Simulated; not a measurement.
# BAs (F-43m) under biaxial strain in the (111) plane, part 3 of 3

Wanted: the shifts of the zone-centre modes of BAs (F-43m) with strain.

DFT LDA, scalar-relativistic, plane waves, PAW; PAW set soft_1.

So far, highest optical mode at the zone centre (no LO-TO term) (cm⁻¹): step 4 (modes at rest) 700; step 6 (strain 4 %) 686.

### 8. Modes of this member: biaxial strain of -4 % in the (111) plane

The zone-centre modes follow for biaxial strain of -4 % in the (111) plane, with the response to a field.

The input, input.yaml:

```yaml
crystal:
  lattice:
    - [0.0797354022, 2.3509331084, 2.3509331084]
    - [2.3509331084, 0.0797354022, 2.3509331084]
    - [2.3509331084, 2.3509331084, 0.0797354022]
  atoms:
    - { symbol: B, position: [-0.0018528587, -0.0018528587, -0.0018528587] }
    - { symbol: As, position: [0.7518528587, 0.7518528587, 0.7518528587] }
kpoints:
  mp_grid: { grid: [12, 12, 12] }
hamiltonian:
  xc: lda
  pseudopotentials: { kind: paw, paw: { folder: soft_1 }, xc_functional: pbe }
scf:
  occupations: { method: fixed }
output:
  eigenvalues: true
phonons:
  method: dfpt
  dielectric: true
  rigid_motions: translations
```

On the command line:

```
$ dft run input.yaml --threads 4 --pin off --max-ram 10240MiB --backend cpu --events-out ev --progress --plain --runs-dir out
```

Numbers of over 12 decimals in the logs are rounded to 6 here.

Log:

```text
[...]
Crystal: 2 atoms, lattice volume = 24.665 Å³
Basis set: ecut = 420 eV, 495 PW (Γ), exchange–correlation on 48×48×48 points (8 copies of the dense FFT grid, shifted against one another)
Bands: 13, of which v1, the nominal top of the filled ones, is band 9 counted from 1 (8 counted from 0)
Symmetry: 6 space group operations
k-points: 476 of 1728 (irreducible under 2 space group operations, time reversal used)
[...]
optical modes at Γ + LO–TO along q̂ = [1.0000, 0.0000, 0.0000]:
      ω (cm⁻¹)  modes    IR ((D/Å)²/amu)
[...]
optical modes at Γ + LO–TO along q̂ = [0.0000, 1.0000, 0.0000]:
      ω (cm⁻¹)  modes    IR ((D/Å)²/amu)
[...]
768.59      1             1.4610
  optical modes at Γ + LO–TO along q̂ = [0.0000, 0.0000, 1.0000]:
      ω (cm⁻¹)  modes    IR ((D/Å)²/amu)
        727.49      1             1.0532
        762.51      1             1.4641
        768.59      1             1.4610
[key lines of the parts left out:]
SCF converged after 8 iterations
Free energy (F): -4923.422254 eV
Fermi energy:    12.228914 eV
```

The job ended after 63 s (4 threads of Intel Xeon at 2.50GHz (Skylake/Cascade Lake), shared host; peak memory 0.86 GiB).

Numbers from this step:

```
sum-rule residual before enforcement                    : 1.45e-4 eV/Å²
miss of the charge sum rule                             : 0.002578 e
estimated error of the dielectric tensor                : 0.03157
estimated error of the Born charges                     : 0.01727 e
highest optical mode at the zone centre (no LO-TO term) : 762.5 cm⁻¹
lowest optical zone-centre mode                         : 725.6 cm⁻¹
mean high-frequency dielectric constant                 : 9.530
largest Born charge (third of the trace)                : -0.7348 e
mean static dielectric constant                         : 9.733
top of the zone-centre spectrum with the field          : 768.6 cm⁻¹
```

Without the LO-TO term. Patterns of degenerate modes are one choice out of their space. Modes at Γ, with each element's share of the kinetic energy:

```csv
mode,frequency (cm⁻¹),symmetry,B %,As %
1,0.0,acoustic,13,87
2,0.0,acoustic,13,87
3,0.0,acoustic,13,87
4,725.6,A1,87,13
5,762.5,E,87,13
6,762.5,E,87,13
```

Transverse modes. Infrared lines, with heights relative to the strongest:

```csv
position (cm⁻¹),label,relative intensity
726,A1,36
762,E,100
```

Without the LO-TO term the lowest optical mode is real, 726 cm⁻¹, and the highest lies at 762.5 cm⁻¹.

For the highest optical mode at the zone centre (no LO-TO term), step 4 gave 700 cm⁻¹; this run, with strain -4 %, gives 763 cm⁻¹ (+9 %).

### 9. All members side by side

The members are set side by side, also those not shown above.

Stress is positive in compression; energies are extrapolated to zero smearing, and E0 is that at rest; the axis is the normal of the plane; the edges not held and the atoms are relaxed in each cell. State of the crystal along the series:

```csv
strain (%),in-plane stress (GPa),free strain along [111] (%),E - E0 (meV/atom),gap on mesh (eV),ε∞ along the axis,"ε∞ across the axis, mean",ε0 along the axis,"ε0 across the axis, mean","largest Born charge in size, a third of the trace (e)"
-4,18.44,1.055,56.52,0.6873,10.02,9.288,10.19,9.505,0.7348
-3,13.26,0.7749,31.06,0.8431,9.912,9.351,10.07,9.541,0.687
-2,8.475,0.506,13.49,0.9577,9.816,9.434,9.962,9.599,0.6384
-1,4.063,0.2476,3.298,1.047,9.73,9.537,9.861,9.677,0.5892
0,0.009109,0,0,1.111,9.658,9.658,9.774,9.774,0.5392
1,-3.705,-0.2325,3.116,1.056,9.587,9.804,9.69,9.899,0.4884
2,-7.091,-0.4578,12.19,1.001,9.532,9.969,9.622,10.04,0.437
3,-10.17,-0.6727,26.77,0.9489,9.488,10.16,9.566,10.21,0.3848
4,-12.95,-0.8796,46.44,0.9029,9.456,10.37,9.521,10.41,0.3319
```

Without the LO-TO term; optical modes are counted from below at rest and tracked from member to member by their patterns, and modes that stay within 0.3 cm⁻¹ of each other stand once; labels, where given, are those at rest; the edges not held and the atoms are relaxed in each cell. Optical modes along the series:

```csv
strain (%),"optical mode 1 T2, doublet (cm⁻¹)","optical mode 2 T2, singlet (cm⁻¹)"
-4,762.5,725.6
-3,747.5,717.8
-2,732,711
-1,716.1,705.1
0,699.9,699.9
1,683.5,695.5
2,666.9,691.6
3,650.2,688.4
4,633.4,685.6
```

Value and slope at zero strain of a cubic (a lower polynomial where under five rows exist) through the rows within 2 % of rest. Slopes at rest:

```csv
mode,frequency (cm⁻¹),shift per percent of strain (cm⁻¹),shift per GPa of compressive stress (cm⁻¹)
"optical mode 1 T2, doublet",699.9,-16.33,4.21
"optical mode 2 T2, singlet",699.9,-4.78,1.23
```

### 10. Outcome

- members: 9
- highest optical mode at the zone centre (no LO-TO term), at rest: 699.9 cm⁻¹
- biaxial modulus in the (111) plane: 388 GPa
- optical mode 1 T2, doublet, shift per percent: -16.33 cm⁻¹
- optical mode 2 T2, singlet, shift per percent: -4.78 cm⁻¹

What this shows: The stress changes by 3.88 GPa for each percent, a biaxial modulus of 388 GPa in the (111) plane. For each percent the free edge responds with -0.24 %. The strain lowers the symmetry: the level at 699.9 cm⁻¹ splits, into 762.5 and 725.6 cm⁻¹ at -4 %. The fastest shift in the table of slopes is -16.3 cm⁻¹ for each percent (optical mode 1 T2, doublet), or 4.2 cm⁻¹ for each GPa of compressive stress. For small strain, the measured shift of a line that Raman or infrared light can see, divided by its slope, estimates the stress, if the state of stress is of this kind. For infrared-active modes these slopes hold for the transverse lines; longitudinal ones carry the field and shift otherwise. These are harmonic frequencies at zero temperature: anharmonic shifts, linewidths and thermal expansion are left out. The PAW files were made for PBE; the program adapts parts of them to the functional of the run, but their partial waves stay those of PBE, an approximation that was not tested in this session. Only the zone centre was solved, so an instability at another wavevector cannot show here.

[Logs are printed without paths, hosts, clocks, repeated set-up lines and the standing remarks that a program may print on its own settings, such as how far it seeks lower states.]

[Hosts, paths, dates, database ids (printed as entryN), source tags and the programs' standing remarks are cut or masked in the printed files.]
